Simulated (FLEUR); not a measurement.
# CrIr3: which magnetic order is lowest

Aim: find out whether CrIr3 carries moments, and which collinear order costs least.

Main program and level: FLEUR MaX-R8.1; PBE; all-electron FLAPW, Dirac cores, scalar-relativistic bands.

## 1. Starting point

It takes space group Pm-3m (No. 221, cubic). Conventional cell: a = 3.814 Å, b = 3.814 Å, c = 3.814 Å, α = 90.00°, β = 90.00°, γ = 90.00°. Nearest to Cr lie 12 Ir at 2.70 Å. Nearest to Ir lie 4 Cr at 2.70 Å and 8 Ir at 2.70 Å. Farther neighbours are not listed.

Structure file:

```xyz
4
Lattice="3.8141 0.0000 0.0000 0.0000 3.8141 0.0000 0.0000 0.0000 3.8141" Properties=species:S:1:pos:R:3 pbc="T T T"
Cr    0.0000    0.0000    0.0000
Ir    0.0000    1.9071    1.9071
Ir    1.9071    1.9071    0.0000
Ir    1.9071    0.0000    1.9071
```

The cell comes from a database of computed structures and need not be the stable phase.

## 2. Order 1, typed as ferro +

The parallel start is the test of whether parallel moments hold.

inpgen writes inp.xml from crystal.txt; cutoffs, mixing, functional, smearing and local orbitals are then set in the file. The k list default-1 (kpts.xml, not shown) is a Γ-centred 8×8×8 mesh; where the ranks do not divide the number of points, some are split in two of half the weight.

inp.xml reads:

```
<?xml version="1.0" encoding="UTF-8" standalone="no"?>
<fleurInput fleurInputVersion="0.39">
   <comment>
      CrIr3
   </comment>
   <calculationSetup>
      <cutoffs Kmax="3.6" Gmax="10.8" GmaxXC="10.8" numbands="0"/>
      <scfLoop itmax="90" minDistance="0.00002" maxIterBroyd="15" imix="Anderson" alpha="0.05" precondParam="0.0" spinf="2.0" sdNocoIR="T"/>
      <coreElectrons ctail="T" frcor="F" kcrel="0" coretail_lmax="0"/>
      <xcFunctional name="pbe" relativisticCorrections="F"/>
      <magnetism jspins="2"/>
      <soc l_soc="F" theta="0.0" phi="0.0" spav="F"/>
      <expertModes spex="0" secvar="F"/>
      <geometryOptimization l_f="F" forcealpha="1.0" forcemix="BFGS" epsdisp="0.00001" epsforce="0.00001"/>
      <ldaU l_linMix="F" mixParam="0.05" spinf="1.0"/>
   </calculationSetup>
   <cell>
      <bzIntegration valenceElectrons="59.0" mode="hist" fermiSmearingEnergy="0.00183747">
         <kPointListSelection listName="default-1"/>
         <xi:include xmlns:xi="http://www.w3.org/2001/XInclude" href="kpts.xml"> </xi:include>
      </bzIntegration>
      <xi:include xmlns:xi="http://www.w3.org/2001/XInclude" href="sym.xml"> </xi:include>
      <bulkLattice scale="1.0">
         <bravaisMatrix>
            <row-1>    7.2076751127272773     0.0000000000000000     0.0000000000000000</row-1>
            <row-2>    0.0000000000000000     7.2076751127272773     0.0000000000000000</row-2>
            <row-3>    0.0000000000000000     0.0000000000000000     7.2076751127272773</row-3>
         </bravaisMatrix>
      </bulkLattice>
   </cell>
   <atomSpecies>
      <species name="Chromium (2.500" element="Cr" atomicNumber="24">
         <mtSphere radius="2.48" gridPoints="819" logIncrement="0.015"/>
         <atomicCutoffs lmax="10" lnonsphr="8"/>
         <electronConfig flipSpins="F">
            <coreConfig>(1s1/2) (2s1/2) (2p1/2) (2p3/2)</coreConfig>
            <valenceConfig>(3s1/2) (3p1/2) (3p3/2) (4s1/2) (3d3/2) (3d5/2)</valenceConfig>
            <stateOccupation state="(4s1/2)" spinUp="0.5" spinDown="0.5"/>
            <stateOccupation state="(3d3/2)" spinUp="1.0" spinDown="1.0"/>
            <stateOccupation state="(3d5/2)" spinUp="2.75" spinDown="0.25"/>
         </electronConfig>
         <energyParameters s="4" p="4" d="3" f="4"/>
         <lo type="SCLO" l="0" n="3" eDeriv="0"/>
         <lo type="SCLO" l="1" n="3" eDeriv="0"/>
      </species>
      <species name="Iridium (Ir)" element="Ir" atomicNumber="77">
         <mtSphere radius="2.48" gridPoints="819" logIncrement="0.016"/>
         <atomicCutoffs lmax="10" lnonsphr="8"/>
         <electronConfig flipSpins="F">
            <coreConfig>(1s1/2) (2s1/2) (2p1/2) (2p3/2) (3s1/2) (3p1/2) (3p3/2) (4s1/2) (3d3/2) (3d5/2) (4p1/2) (4p3/2) (5s1/2) (4d3/2) (4d5/2) (4f5/2) (4f7/2)</coreConfig>
            <valenceConfig>(5p1/2) (5p3/2) (6s1/2) (5d3/2) (5d5/2)</valenceConfig>
            <stateOccupation state="(5d3/2)" spinUp="1.400000" spinDown="1.400000"/>
            <stateOccupation state="(5d5/2)" spinUp="2.100000" spinDown="2.100000"/>
         </electronConfig>
         <energyParameters s="6" p="6" d="5" f="5"/>
         <lo type="SCLO" l="1" n="5" eDeriv="0"/>
      </species>
   </atomSpecies>
   <atomGroups>
      <atomGroup species="Chromium (2.500">
         <relPos label="                   1">.0000000000 .0000000000 .0000000000</relPos>
         <force calculate="T" relaxXYZ="TTT"/>
      </atomGroup>
      <atomGroup species="Iridium (Ir)">
         <relPos label="                   2">.0000000000 1.000/2.000 1.000/2.000</relPos>
         <relPos label="                   3">1.000/2.000 1.000/2.000 .0000000000</relPos>
         <relPos label="                   4">1.000/2.000 .0000000000 1.000/2.000</relPos>
         <force calculate="T" relaxXYZ="TTT"/>
      </atomGroup>
   </atomGroups>
   <output dos="F" band="F" slice="F">
      <bandDOS minEnergy="-.5*Htr" maxEnergy="0.5*Htr" sigma="0.015" storeEVData="T"/>
      <plotting iplot="0" polar="F">
         <plot TwoD="T" vec1="  1.0  0.0  0.0" vec2="  0.0  1.0  0.0" vec3="  0.0  0.0  1.0" zero="  0.0  0.0  0.0" file="plot"/>
      </plotting>
      <moessbauerParams electricFieldGradient="F" isomerShift="F" coreHyperfine="F" valenceHyperfine="F"/>
   </output>
</fleurInput>
```

crystal.txt reads:

```
CrIr3
&input film=F cartesian=F /
3.81413741330  0.00000000000  0.00000000000
0.00000000000  3.81413741330  0.00000000000
0.00000000000  0.00000000000  3.81413741330
1.8897261246
1.0 1.0 1.0

4
24 0.00000000000  0.00000000000  0.00000000000 : 2.500
77 0.00000000000  0.50000000000  0.50000000000
77 0.50000000000  0.50000000000  0.00000000000
77 0.50000000000  0.00000000000  0.50000000000

&kpt div1=8 div2=8 div3=8 gamma=T /
```

Launch:

```console
OMP_NUM_THREADS=1 inpgen -f crystal.txt > inpgen.log  # inp.xml is then edited as shown
OMP_NUM_THREADS=1 mpirun -n 4 fleur_MPI > fleur.log
```

Output:

```text
Welcome to FLEUR        (www.flapw.de)
      MaX-Release 8.1          (www.max-centre.eu)

 ========== k-point set info ==========
 Selected k-point list: default-1
 k-point list type: mesh
 0 x 0 x 0
 Number of k points: 36

 ------------Calculation Setup---------------------------
 Number of MPI-tasks      :            4
 Number of PE/node        :            4
 Number of OMP-threads    :            1
 k-points in parallel     :            4
 pe's per k-point         :            1
 No of k-point loops      :            9
 Eigenvalue solver        :       lapack
 Number of basis functions:          329
 Approximate size of matrices (H+S) per k-point:         0.002 GB
 --------------------------------------------------------
 Iteration:     1   Distance:      46.05937166 me/bohr^3
 Iteration:     2   Distance:      24.62368723 me/bohr^3
 Iteration:     3   Distance:      14.65270202 me/bohr^3
 Iteration:     4   Distance:      15.60247197 me/bohr^3
 Iteration:     5   Distance:       7.22442602 me/bohr^3
 Iteration:     6   Distance:      10.52234289 me/bohr^3
 Iteration:     7   Distance:       2.57065044 me/bohr^3
 Iteration:     8   Distance:       2.69597812 me/bohr^3
 Iteration:     9   Distance:       1.06514949 me/bohr^3
 Iteration:    10   Distance:       1.10410809 me/bohr^3
 Iteration:    11   Distance:       0.70484754 me/bohr^3
 Iteration:    12   Distance:       0.29144361 me/bohr^3
 Iteration:    13   Distance:       0.03700098 me/bohr^3
 Iteration:    14   Distance:       0.03034313 me/bohr^3
 Iteration:    15   Distance:       0.01357765 me/bohr^3
 Iteration:    16   Distance:       0.01321290 me/bohr^3
 Iteration:    17   Distance:       0.00962559 me/bohr^3
 Iteration:    18   Distance:       0.00861310 me/bohr^3
 Iteration:    19   Distance:       0.00317609 me/bohr^3
 Iteration:    20   Distance:       0.00175631 me/bohr^3
 Iteration:    21   Distance:       0.00102582 me/bohr^3
 Iteration:    22   Distance:       0.00103793 me/bohr^3
 Iteration:    23   Distance:       0.00026440 me/bohr^3
 Iteration:    24   Distance:       0.00005798 me/bohr^3
 Iteration:    25   Distance:       0.00005621 me/bohr^3
 Iteration:    26   Distance:       0.00000753 me/bohr^3

 ********************************************************************
 Run finished successfully
 Stop message:
   all done
 ********************************************************************

--- out.xml (last complete iteration) ---
<iteration numberForCurrentRun="   26" overallNumber="   26">
         [... left out ...]
         <bandgap value="0.0014981330" units="eV"/>
         <sumValenceSingleParticleEnergies value="-20.1370922216" units="Htr"/>
         <FermiEnergy value="0.5360225845" units="Htr"/>
         <valenceDensity>
            <mtCharges spin="1">
               <mtCharge atomType="1" total="7.4524758" s="1.2013214" p="3.2476421" d="2.9581092" f="0.0339664"/>
               <mtCharge atomType="2" total="6.6562056" s="0.2574067" p="3.2135840" d="3.1371579" f="0.0372178"/>
            </mtCharges>
            <mtCharges spin="2">
               <mtCharge atomType="1" total="5.6759240" s="1.1851721" p="3.2218631" d="1.2214024" f="0.0355040"/>
               <mtCharge atomType="2" total="6.8391588" s="0.2659698" p="3.2225167" d="3.3067606" f="0.0337364"/>
            </mtCharges>
            <spinDependentCharge spin="1" total="30.1194531" interstitial="2.6983606" mtSpheres="27.4210925"/>
            <spinDependentCharge spin="2" total="28.8805469" interstitial="2.6871466" mtSpheres="26.1934003"/>
            <totalCharge value="59.0000000000"/>
         </valenceDensity>
         [... left out ...]
         <allElectronCharges>
            <spinDependentCharge spin="1" total="128.1194531" interstitial="2.7011372" mtSpheres="125.4183159"/>
            <spinDependentCharge spin="2" total="126.8805469" interstitial="2.6899340" mtSpheres="124.1906128"/>
            <totalCharge value="254.9999999798"/>
         </allElectronCharges>
         <magneticMomentsInMTSpheres units="muBohr">
            <globalMagMoment atomType="1" vec="0.00000   0.00000   1.77655"/>
            <localMagMoment atomType="1" vec="0.00000   0.00000   1.77655"/>
            <globalMagMoment atomType="2" vec="0.00000   0.00000  -0.18295"/>
            <localMagMoment atomType="2" vec="0.00000   0.00000  -0.18295"/>
         </magneticMomentsInMTSpheres>
         <moessbauerParams unitsHFF="kG" unitsIS="e/bohr^3" unitsEFG="Htr/bohr^2">
         </moessbauerParams>
         <totalEnergy value="   -54625.3541055269" units="Htr">
            <sumOfEigenvalues value="   -33456.7838947857">
               <coreElectrons value="-33436.6468025641"/>
               <valenceElectrons value="-20.1370922216"/>
            </sumOfEigenvalues>
            <densityCoulombPotentialIntegral value="-94151.3343440727"/>
            <densityEffectivePotentialIntegral value="-95585.5809849047"/>
            <chargeDenXCDenIntegral value="-1096.4341500353"/>
            <FockExchangeEnergyValence value="0.0000000000"/>
            <FockExchangeEnergyCore value="0.0000000000"/>
            <atomTypeDependentContributions atomType="1">
               <electronNucleiInteractionDifferentMTs value="1251.5101107944"/>
               <MadelungTerm value="-10.3473575946"/>
            </atomTypeDependentContributions>
            <atomTypeDependentContributions atomType="2">
               <electronNucleiInteractionDifferentMTs value="67194.4455716269"/>
               <MadelungTerm value="-125.7468335583"/>
            </atomTypeDependentContributions>
            <tkbTimesEntropy value="0.0008120967"/>
            <freeEnergy value="-54625.3549176236"/>
            <extrapolationTo0K value="-54625.3545115752"/>
         </totalEnergy>
         <densityConvergence units="me/bohr^3">
            <chargeDensity spin="1" distance="0.0000037576"/>
            <chargeDensity spin="2" distance="0.0000062483"/>
            <overallChargeDensity distance="0.0000070430"/>
            <spinDensity distance="0.0000075313"/>
         </densityConvergence>
      </iteration>
```

Elapsed: 40 s, on 4 MPI ranks of Intel Xeon Platinum 8488C (Sapphire Rapids), shared host; peak memory 0.28 GiB; 2.7 min of CPU time.

Spin moment in the muffin-tin sphere by atom:

| atom | spin moment in the muffin-tin sphere (μB) |
| --- | --- |
| Cr1 | 1.78 |
| Ir2 | -0.18 |
| Ir3 | -0.18 |
| Ir4 | -0.18 |

Read from the output:

```yaml
free_energy: -1486431.6315 eV
program_s_band_gap_on_this_mesh_in_a_metal_only_a_level_spacing: 0.001498 eV
magnetization: 1.239 μB
final_state: ferromagnetic, with opposed induced moments
```

After 26 cycles the largest moment stands at 1.78 μB.

(Part 1 of 4 ends here.)

[Logs and program files are shortened in this print: banners, set-up blocks, solver, clock and traceback lines can be left out without a mark of their own.]

[Logs are printed without paths, hosts, clocks, repeated set-up lines and the standing remarks that a program may print on its own settings, such as how far it seeks lower states.]

[Hosts, paths, dates, database ids (printed as entryN), source tags and the programs' standing remarks are cut or masked in the printed files.]

[Where a cell is said to come from a database of computed structures, the database is the Materials Project.]
